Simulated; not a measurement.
# Angle-resolved view of monolayer T-PtS2, part 2 of 3

Aim: the bands that angle-resolved photoemission would see on monolayer T-PtS2, and the vacuum level. Spin–orbit coupling is left out of the bands unless a step names it.

DFT, PBEsol, plane-wave PAW, default files, scalar-relativistic.

So far, gap on the k-mesh (eV): step 2 (the crystal that the slab is cut from) 0.778.

## (3) Layer-resolved bands, DOS and potential

System of this step: PtS2. The cell holds 3 atoms: 2 S and 1 Pt. Its edges and angles: a = 3.543 Å, b = 3.543 Å, c = 17.288 Å, α = 90.0°, β = 90.0°, γ = 120.0°. It derives from PtS2. How the cell was made: sheets cut from a layered crystal; 1 sheet. Regions: L1, 1 atom (1 S); L2, 1 atom (1 Pt); L3, 1 atom (1 S). Vacuum lies along c.

The main run: bands along the zone's path, the projected DOS and the planar potential.

The input, input.yaml:

```yaml
crystal:
  lattice:
    - [3.5432000002, 0.0, 0.0]
    - [-1.7716000001, 3.0685012108, 0.0]
    - [0.0, 0.0, 17.2876152]
  atoms:
    - { symbol: S, position: [0.3333333333, 0.6666666667, 0.5699477986] }
    - { symbol: Pt, position: [0.0, 0.0, 0.5] }
    - { symbol: S, position: [0.6666666667, 0.3333333333, 0.4300522014] }
kpoints:
  mp_grid: { grid: [12, 12, 1] }
scf:
  occupations: { method: fermi_dirac, width: 0.02 }
  n_extra_bands: 8
hamiltonian:
  xc: pbesol
  pseudopotentials: { kind: paw }
output:
  forces: true
  write_potential: true
  volumetric_format: []
  efg: { contact_densities: true }
  dos:
    projected: true
    de: 0.05
    e_range: [-30, 12]
    method: { smearing: { sigma: 0.12, scheme: gaussian } }
  eigenstates:
    kpoints:
      - [0.33333333, 0.33333333, 0.0]
      - [0.31666667, 0.31666667, 0.0]
      - [0.3, 0.3, 0.0]
      - [0.28333333, 0.28333333, 0.0]
      - [0.26666667, 0.26666667, 0.0]
      - [0.25, 0.25, 0.0]
      # [... 40 more points ...]
      - [0.36666667, 0.26666667, 0.0]
      - [0.35, 0.3, 0.0]
    e_range: [-8.0, 6.0]
    unfold:
      supercell_matrix: [[1, 0, 0], [0, 1, 0], [0, 0, 1]]
      layers:
        axis: 3
        edges: [0.202457, 0.404914, 0.419375, 0.580625, 0.595086, 0.797543]
```

Launch:

```
$ dft run input.yaml --threads 2 --pin off --max-ram 4096MiB --backend cpu --events-out ev --progress --plain --runs-dir out
```

Numbers of over 12 decimals in the logs are rounded to 6 here.

The program printed:

```text
[...]
Crystal: 3 atoms, lattice volume = 187.956 Å³
Basis set: ecut = 420 eV, 3639 PW (Γ), exchange–correlation on 48×48×240 points (8 copies of the dense FFT grid, shifted against one another)
Bands: 23, of which v1, the nominal top of the filled ones, is band 15 counted from 1 (14 counted from 0)
Symmetry: 12 space group operations
[...]
k-points: 19 of 144
[...]
SCF iter   1: F=—  HF=-14154.822025 eV  |F-HF|=—  |Δ(HF+E_count)|=         —  Δρ=2.46e-3  dr2=1.88e-2  ethr=1.77e-3  ⟨swp⟩=9.7  Hψ=2849  notcnv=0
[...]
SCF iter   7: F=-14154.818048 eV  HF=-14154.818048 eV  |F-HF|=2.12e-8  |Δ(HF+E_count)|=   2.18e-7  Δρ=2.53e-6  dr2=2.91e-8  ethr=3.33e-10  ⟨swp⟩=18.6  Hψ=3892  notcnv=0
SCF 1 converged in 7 iterations: F = -14154.818048 eV  dr2 = 2.91e-8
[...]
NSCF: frozen V_eff on 48 k-points
SCF converged after 7 iterations
Free energy (F): -14154.818048 eV
[...]
Internal energy: -14154.818048 eV  (E = F + TS)
E sigma→0 (E₀):  -14154.818048 eV
Fermi energy:    -0.664830 eV
[...]
--- Forces (eV/Å), atoms counted from 1 ---
  atom   1  S     -0.00000000    -0.00000000     0.04246849
  atom   2  Pt     0.00000000    -0.00000000     0.00000000
  atom   3  S      0.00000000     0.00000000    -0.04246849
  max |Σ_I F_I| component: 5.61e-28 eV/Å
[...]
atom   1  S  V_zz =    -6.763471   η = 0.0000   by run symmetry: allowed
            electrostatic potential = -1623.952187 V   contact ρ = 19704.473537 e/Å³
  atom   2  Pt V_zz =    +8.570430   η = 0.0000   by run symmetry: allowed
            electrostatic potential = -16099.383368 V   contact ρ = 12069421.986391 e/Å³
  atom   3  S  V_zz =    -6.763471   η = 0.0000   by run symmetry: allowed
            electrostatic potential = -1623.952187 V   contact ρ = 19704.473537 e/Å³
--- Band table (eV; the first three rows and the last of 19) ---
  k-point 0: bands = [... 11 lower, -2.3391, -2.2720, -1.8667, -1.8667, 1.7589, 1.7589, 3.9248, 4.1348, ... 4 higher]
  k-point 1: bands = [... 11 lower, -2.7727, -2.1272, -1.8236, -1.6599, 1.2966, 1.6297, 4.1295, 4.4153, ... 4 higher]
  k-point 2: bands = [... 11 lower, -3.3354, -1.8274, -1.8058, -1.5928, 0.5033, 1.3920, 4.6034, 4.8525, ... 4 higher]
  k-point 18: bands = [... 11 lower, -4.1749, -3.9019, -2.3141, -2.3141, 0.6181, 0.6181, 5.4149, 7.4455, ... 4 higher]
```

Wall time 2.5 s (2 threads of AMD EPYC 9R45, shared host); peak memory 0.57 GiB.

This step gave:

* free energy: -14154.8180 eV
* Fermi energy: -0.6648 eV
* gap on the k-mesh: 1.772 eV
* share of occupied states in no projected shell: 0.0107 of the occupied states in the window
* ionisation potential, upper face: 6.344 eV
* upper vacuum level less the lowest empty level (Kohn–Sham affinity): 4.572 eV
* ionisation potential, lower face: 6.344 eV

A(k,E), total over k along the path and E. Zero: valence-band maximum.

Ten even steps from '0' (0.01 eV⁻¹) to '9' (4.01 eV⁻¹), each cell a mean:
```
000000025445554475100012002200
000000000256665300233222320000
000000000000110000000000000000
000000000000000000000000000000
000000000000000000000000000000
000000000136663210011233200000
123332113430003223333433465321
643334653200000232231000001346
000000000000000001100000000000
000000000000000000000000000000
000012333331112332100000000000
233322577778997778842000001232
433235300024443100165431256444
001341002310001321003666521000
456433331000000012333469866654
321000000135654210013321231123
665311146631113553321111125666
012466530000000013333356654110
013333332100000023433311101320
864456655444444454543333333358
233321123566666543233100001332
000000000000000000000233332000
```
Columns: k along the path (Å⁻¹) from 0 to 2.80; rows upwards: E (eV) from -6.81 to 6.59.

A(k,E), top over k along the path and E. Zero: valence-band maximum.

Values in eV⁻¹, 12 rows by 16 columns, each cell a mean:
```
0.00 0.02 0.02 0.03 0.39 0.52 0.50 0.53 0.50 0.27 0.12 0.07 0.14 0.14 0.10 0.01
0.00 0.00 0.00 0.00 0.01 0.05 0.18 0.10 0.02 0.01 0.03 0.09 0.08 0.02 0.00 0.00
0.00 0.00 0.00 0.00 0.01 0.02 0.08 0.05 0.01 0.01 0.01 0.01 0.02 0.01 0.01 0.00
0.11 0.09 0.08 0.08 0.11 0.14 0.08 0.12 0.11 0.08 0.11 0.15 0.15 0.16 0.14 0.11
0.08 0.09 0.09 0.08 0.06 0.01 0.01 0.01 0.04 0.08 0.05 0.01 0.01 0.01 0.04 0.08
0.01 0.02 0.07 0.11 0.12 0.08 0.03 0.05 0.10 0.07 0.02 0.01 0.00 0.01 0.01 0.01
0.16 0.13 0.13 0.19 0.21 0.27 0.37 0.33 0.23 0.23 0.22 0.13 0.04 0.09 0.17 0.16
0.06 0.13 0.11 0.04 0.06 0.06 0.02 0.04 0.07 0.06 0.09 0.17 0.26 0.16 0.07 0.06
0.10 0.03 0.01 0.01 0.02 0.02 0.01 0.01 0.02 0.02 0.03 0.03 0.03 0.08 0.08 0.10
0.13 0.15 0.13 0.09 0.04 0.01 0.01 0.01 0.02 0.05 0.09 0.12 0.16 0.15 0.15 0.13
0.08 0.08 0.11 0.13 0.14 0.12 0.11 0.12 0.13 0.13 0.10 0.05 0.02 0.03 0.04 0.08
0.02 0.03 0.01 0.01 0.02 0.02 0.02 0.02 0.02 0.02 0.03 0.04 0.04 0.04 0.04 0.02
```
Columns: k along the path (Å⁻¹) from 0 to 2.80; rows upwards: E (eV) from -6.81 to 6.59.

A(k,E), middle over k along the path and E. Zero: valence-band maximum.

Values in eV⁻¹, 12 rows by 16 columns, each cell a mean:
```
0.01 0.06 0.07 0.03 0.14 0.47 0.67 0.63 0.34 0.42 0.36 0.23 0.44 0.42 0.32 0.03
0.01 0.02 0.02 0.01 0.02 0.05 0.17 0.09 0.03 0.03 0.10 0.27 0.25 0.07 0.02 0.01
0.02 0.03 0.03 0.03 0.04 0.14 0.57 0.31 0.08 0.05 0.06 0.10 0.13 0.07 0.04 0.02
0.68 0.65 0.66 0.62 0.77 0.99 0.58 0.83 0.83 0.59 0.82 1.11 1.09 1.12 0.94 0.70
0.51 0.54 0.56 0.60 0.43 0.08 0.04 0.05 0.31 0.60 0.36 0.06 0.04 0.06 0.25 0.49
0.07 0.11 0.35 0.49 0.61 0.52 0.23 0.37 0.61 0.35 0.11 0.05 0.04 0.04 0.06 0.07
1.20 0.88 0.83 1.22 1.11 1.33 1.96 1.67 1.11 1.39 1.45 0.62 0.18 0.56 1.08 1.21
0.52 1.27 1.32 0.73 0.67 0.49 0.14 0.29 0.64 0.67 0.88 1.83 2.48 1.63 0.79 0.49
1.29 0.57 0.23 0.22 0.64 1.46 1.55 1.52 1.10 0.77 0.85 0.91 0.76 1.19 1.16 1.34
0.92 1.22 1.43 1.47 1.03 0.22 0.13 0.16 0.57 0.88 0.78 0.98 1.15 1.20 1.32 0.90
1.77 1.49 1.71 1.79 1.62 1.21 0.96 1.06 1.44 1.73 1.57 1.04 0.81 0.79 1.02 1.72
0.36 0.59 0.26 0.19 0.43 0.89 1.19 1.07 0.64 0.32 0.49 0.69 0.67 0.69 0.71 0.41
```
Columns: k along the path (Å⁻¹) from 0 to 2.80; rows upwards: E (eV) from -6.81 to 6.59.

Peaks of A(k,E) at the labelled points: for each region the eleven nearest the zero at most, each over 6 % of that point's highest, and the highest may be left out; weight and spread sum the levels within three half widths or 0.3 eV, so near peaks share levels. Peaks of the spectral function, the first 40 of 75 rows:

```tsv
point	weight on	E (eV)	A (1/eV)	weight near the peak	rms spread of levels (eV)
K	total	-5.57	4.491	3	0.098
K	total	-5.39	7.005	3	0.098
K	total	-3.55	6.459	2	0
K	total	-2.61	3.658	2	0.136
K	total	-2.35	3.646	2	0.136
K	total	-0.75	6.354	2	0
K	total	2.17	6.375	2	0
K	top	-5.59	0.194	0.117	0.102
K	top	-5.39	0.256	0.117	0.102
K	top	-3.55	0.703	0.219	0
K	top	-2.35	0.326	0.108	0.075
K	top	-0.75	0.617	0.195	0
K	top	2.17	0.701	0.22	0
K	middle	-5.57	3.701	2.525	0.097
K	middle	-5.39	5.976	2.525	0.097
K	middle	-3.55	4.6	1.421	0
K	middle	-2.61	3.366	1.6	0.134
K	middle	-2.35	2.457	1.6	0.134
K	middle	-0.75	4.81	1.514	0
K	middle	2.17	4.41	1.383	0
Γ	total	-5.83	6.517	2	0
Γ	total	-5.37	3.491	1	0
Γ	total	-3.03	6.404	2	0
Γ	total	-0.75	6.06	2	0.034
Γ	total	-0.31	6.701	2	0
Γ	total	3.31	6.388	2	0
Γ	total	5.49	3.879	2	0.105
Γ	total	5.69	3.907	2	0.105
Γ	total	6.31	3.62	2	0.152
Γ	top	-5.83	0.094	0.023	0
Γ	top	-5.37	0.444	0.138	0
Γ	top	-0.73	1.023	0.347	0.033
Γ	top	-0.31	0.517	0.144	0
Γ	top	3.31	0.58	0.181	0
Γ	top	5.49	1.123	0.496	0.101
Γ	top	5.67	0.801	0.496	0.101
Γ	top	6.31	0.955	0.344	0.113
Γ	middle	-5.83	6.104	1.888	0
Γ	middle	-5.37	2.294	0.63	0
Γ	middle	-3.03	6.263	1.959	0
```

The DOS has structure finer than the step of the table below, so its rows give means over 1 eV, whole bins alone (the curve runs from -16.0 to 7.96 eV). Peaks (eV: height): total -12.1: 6.38, -5.3: 6.21, -3.8: 5.28, -2.2: 6.96; S 3p -5.3: 2.54, -3.8: 2.39, -0.1: 3.66, 2.7: 2.65; Pt 5d -5.3: 3.53, -3.8: 2.55, -2.2: 4.76, 2.7: 1.33; S 3s -12.1: 5.49; Pt 6s -2.1: 0.299, 5.8: 0.486, 6.3: 0.464, 6.9: 0.641.

* holds the states left over by the projection beside any projected weight of its own. The DOS by E, zero at the valence-band maximum; means over each step; values in states/eV/cell:

```tsv
E (eV)	total	S 3p	Pt 5d	S 3s	Pt 6s	Pt 6p*
-15	3.0e-4	1.2e-5	0	1.7e-4	1.1e-4	0
-14	0.468	0.0235	0.00541	0.285	0.153	7.6e-4
-13	1.10	0.0509	0.0807	0.814	0.154	0.00335
-12	2.43	0.0319	0.282	2.08	0.0172	0.00826
-11	2.9e-5	0	0	2.8e-5	0	0
-10	0	0	0	0	0	0
-9	0	0	0	0	0	0
-8	0	0	0	0	0	0
-7	0.113	0.0580	0.0333	0.00288	0.0173	0.00142
-6	2.28	1.01	1.04	0.0544	0.148	0.0281
-5	3.20	1.41	1.53	0.133	0.0875	0.0398
-4	3.03	1.29	1.52	0.127	0.0561	0.0444
-3	1.45	0.398	0.992	0.0322	0.0123	0.0204
-2	3.03	1.00	1.78	0.0983	0.106	0.0441
-1	2.70	1.72	0.858	0.0451	0.0165	0.0541
0	2.19	1.67	0.473	0.00625	0.00210	0.0357
1	5.4e-4	2.9e-4	1.9e-4	3.6e-5	0	2.4e-5
2	1.95	1.16	0.623	0.0794	0.00127	0.0905
3	2.05	1.31	0.619	0.0558	0.00247	0.0604
4	0.00125	8.7e-4	3.6e-4	0	0	1.8e-5
5	0.0836	0.0163	0.00180	0.00321	0.0243	0.0380
6	1.62	0.214	0.0174	0.0383	0.302	1.05
7	2.68	0.218	0.0147	0.0480	0.343	2.06
```

This run's widths, added to any smearing of the DOS itself: Gaussian 0.2 eV, Lorentzian 0.05 eV plus 0.08 an eV of depth. Intensity against binding energy, zero at the valence-band maximum; values in % of the maximum within 13 eV:

```tsv
binding energy (eV)	150 eV	1486.7 eV	5950 eV	8047.8 eV
-1	1.38	1.16	1.08	1.09
0	59.6	28.2	23.2	22.7
1	60.8	41.8	37.6	37.3
2	50.5	70.1	69.4	69.6
3	25.3	37.6	37.1	36.9
4	54.0	59.8	57.7	57.5
5	49.6	51.7	49.8	50.0
6	35.3	36.2	35.4	35.8
7	6.30	5.94	5.81	5.95
8	2.62	2.47	2.40	2.48
9	2.40	2.09	2.03	2.15
10	3.62	2.91	2.83	3.05
11	9.51	7.32	7.08	7.71
12	42.8	32.7	31.5	34.4
13	27.2	20.3	20.2	22.4
14	11.5	8.35	8.71	9.94
15	3.80	2.82	2.90	3.28
16	1.76	1.33	1.35	1.50
```

Maxima picked by a test of local sharpness, so broad peaks and shoulders can be missing; peaks within 0.45 eV of a curve's cut are left out. Valence peaks, by row:

```tsv
photon energy (eV)	binding energy (eV)	height (% of the maximum within 13 eV)	main shell	its share (%)
150	12.21	46.83	S 3s	93.5
150	5.411	59.31	S 3p	67.24
150	3.761	62.88	S 3p	65.4
150	2.161	61.89	S 3p	54.22
150	1.061	62.52	S 3p	81.59
150	0.211	100	S 3p	91.2
1487	12.21	35.88	S 3s	79.64
1487	5.411	70.14	Pt 5d	89.68
1487	3.711	71.6	Pt 5d	87.67
1487	2.211	100	Pt 5d	92.61
1487	1.111	44.11	Pt 5d	81.57
1487	0.511	45.07	Pt 5d	77.53
1487	0.161	43.51	Pt 5d	72.21
5950	12.21	34.66	S 3s	77.51
5950	5.411	67.97	Pt 5d	94.75
5950	3.711	69.13	Pt 5d	92.97
5950	2.211	100	Pt 5d	94.83
5950	1.111	39.94	Pt 5d	92.25
5950	0.511	38.55	Pt 5d	92.81
5950	0.161	35.01	Pt 5d	91.89
8048	12.21	37.81	S 3s	78.8
8048	5.411	67.68	Pt 5d	94.19
8048	3.711	68.88	Pt 5d	92.35
8048	2.211	100	Pt 5d	93.86
8048	1.111	39.63	Pt 5d	92.02
8048	0.511	37.98	Pt 5d	93.25
8048	0.161	34.31	Pt 5d	92.8
```

From the valence-band maximum. Planar mean, electrostatic potential against z:

```tsv
z (Å)	planar mean, electrostatic potential (eV)
0.0	6.34
0.5	6.34
1.0	6.34
1.5	6.34
2.0	6.34
2.5	6.34
3.0	6.34
3.5	6.34
4.0	6.34
4.5	6.34
5.0	6.32
5.5	6.24
6.0	5.84
6.5	3.98
7.0	-2.47
7.5	-6.08
8.0	-9.42
8.5	-13.6
9.0	-12.0
9.5	-7.65
10.0	-5.03
10.5	0.620
11.0	5.12
11.5	6.08
12.0	6.29
12.5	6.33
13.0	6.34
13.5	6.34
14.0	6.34
14.5	6.34
15.0	6.34
15.5	6.34
16.0	6.34
16.5	6.34
17.0	6.34
```

Shapes are the site's partial DOS without matrix elements, which overweights lines from ligand s bands. The intensity by emission energy less the core level's binding energy, zero at the valence-band maximum; read off at these points; values in % of the unpolarised maximum:

```tsv
emission energy less the core level's binding energy (eV)	S K-beta	S K-beta, E along x	S K-beta, E along y	S K-beta, E along z	S L2,3	Pt L-beta5
-16.0	0.628	0.562	0.562	0.759	4.15	8.63
-15.0	0.964	0.778	0.778	1.34	9.61	10.6
-14.0	1.71	1.26	1.26	2.61	27.9	13.1
-13.0	2.45	1.86	1.86	3.63	67.9	15.9
-12.0	2.30	1.86	1.86	3.16	93.0	18.7
-11.0	1.84	1.77	1.77	1.99	26.6	21.8
-10.0	2.13	2.26	2.26	1.87	8.15	26.1
-9.0	3.13	3.48	3.48	2.42	3.99	33.0
-8.0	5.76	6.69	6.69	3.90	2.52	43.6
-7.0	15.9	19.4	19.4	8.90	2.41	58.5
-6.0	46.5	56.8	56.8	26.0	5.01	75.6
-5.3	62.8	71.7	71.7	44.9	7.89	86.3
-5.1	63.4	70.3	70.3	49.5	9.04	89.0
-5.0	63.3	69.1	69.1	51.5	9.56	90.2
-4.0	61.8	60.8	60.8	63.8	10.1	98.5
-3.0	44.6	48.6	48.6	36.6	5.15	99.4
-2.0	58.1	58.4	58.4	57.6	7.76	92.6
-1.0	89.3	69.2	69.2	130	4.40	79.1
-0.5	99.8	76.2	76.2	147	2.39	70.8
0.0	76.7	58.4	58.4	113	1.07	62.2
1.0	13.5	10.7	10.7	19.1	0.368	46.0
```

Table of broadened DOS, unweighted empty DOS by E, zero at the valence-band maximum; read off at these points:

```tsv
E (eV)	broadened DOS, unweighted empty DOS (states/eV/cell)
-0.94	0
-0.74	0
-0.54	0
-0.24	0
-0.04	0
0.16	0
0.36	0
0.66	0
0.86	8.0e-5
1.06	0.00201
1.26	0.0266
1.56	0.414
1.76	1.26
1.96	2.25
2.16	2.71
2.46	3.09
2.66	3.35
2.86	2.82
3.06	1.66
3.36	0.390
3.56	0.0974
3.76	0.0158
3.96	0.00146
4.26	1.2e-5
4.46	1.0e-5
4.66	3.7e-4
4.86	0.00634
5.16	0.132
5.36	0.467
5.56	0.972
5.76	1.33
6.06	1.64
6.26	1.94
6.46	2.23
6.66	2.62
6.96	2.91
7.16	2.67
7.36	2.46
```

The spectra weight each projected shell by its atomic cross section (Dirac–Hartree–Slater) and angular factor, for linear light with the analyser at 10° from the polarisation. Broadening, on top of any smearing of the DOS itself: a Gaussian of 0.2 eV and a Lorentzian of 0.05 eV plus 0.08 times the binding energy (full widths), Fermi edge at 300 K. Each atom is damped by exp[−depth/(λ cos θ)], θ = 60° from the normal, λ from the universal curve. Curves are cut 10 eV under the photon energy, above any shell that the free atom's threshold puts out of reach, or at the lower edge of the window: 16.1 eV at 150 eV, 16.1 eV at 1486.7 eV, 16.1 eV at 5950 eV and 16.1 eV at 8047.8 eV. A star in tables and legends marks shells that hold the states left over by the projection (1.1 % of the filled ones), a stand-in for orbitals that the files don't project on. Dipole terms alone, which is rough above 3 keV; no background, satellites or final-state effects.

How the area divides among the shells (%):

```tsv
shell	150 eV	1486.7 eV	5950 eV	8047.8 eV
S 3s	25.5	17.9	17.5	19.1
S 3p	55.9	7.9	1.6	1.2
Pt 6s	0.4	1.0	2.6	3.6
Pt 5d	18.2	73.2	78.0	75.8
```

Regions along c: top from 10.3 to 13.8 Å, middle from 7.2 to 10.0 Å.

States with weight above 0.08 nearest the zero at K of the zone, within the window kept, -6.6 to 6.9 eV (levels that the program groups as degenerate share a row):

```tsv
E (eV)	weight, total	weight, top	weight, middle
-5.59	1.00	0.05	0.81
-5.39	2.00	0.07	1.72
-3.55	2.00	0.22	1.42
-2.62	1.00	0.01	0.96
-2.35	1.00	0.10	0.64
-0.76	2.00	0.20	1.51
2.17	2.00	0.22	1.38
```

States with weight above 0.08 nearest the zero at Γ of the zone, within the window kept, -6.6 to 6.9 eV (levels that the program groups as degenerate share a row):

```tsv
E (eV)	weight, total	weight, top	weight, middle
-5.83	2.00	0.02	1.89
-5.37	1.00	0.14	0.63
-3.03	2.00	0.01	1.96
-0.79	1.00	0.13	0.68
-0.72	1.00	0.21	0.52
-0.31	2.00	0.14	1.41
3.31	2.00	0.18	1.34
5.48	1.00	0.31	0.19
5.69	1.00	0.18	0.53
6.30	1.00	0.29	0.16
```

States with weight above 0.08 nearest the zero at M of the zone, within the window kept, -6.6 to 6.9 eV (levels that the program groups as degenerate share a row):

```tsv
E (eV)	weight, total	weight, top	weight, middle
-5.19	1.00	0.02	0.91
-4.18	1.00	0.09	0.75
-3.95	1.00	0.11	0.64
-2.31	1.00	0.00	0.99
-2.23	1.00	0.03	0.93
-2.15	1.00	0.06	0.77
-1.75	1.00	0.09	0.78
-1.43	1.00	0.20	0.47
2.89	1.00	0.10	0.77
3.08	1.00	0.09	0.67
```

The largest force component on a free atom is 0.042 eV/Å, a little over the usual target of 0.03 eV/Å.

(Continued in part 3 of 3.)

[Logs are printed without paths, hosts, clocks, repeated set-up lines and the standing remarks that a program may print on its own settings, such as how far it seeks lower states.]

[Hosts, paths, dates, database ids (printed as entryN), source tags and the programs' standing remarks are cut or masked in the printed files.]

[Maps of the electrostatic potential energy from the program leave out the sawtooth potential of an applied field or a dipole correction, so their vacuum need not be flat; work functions include it.]
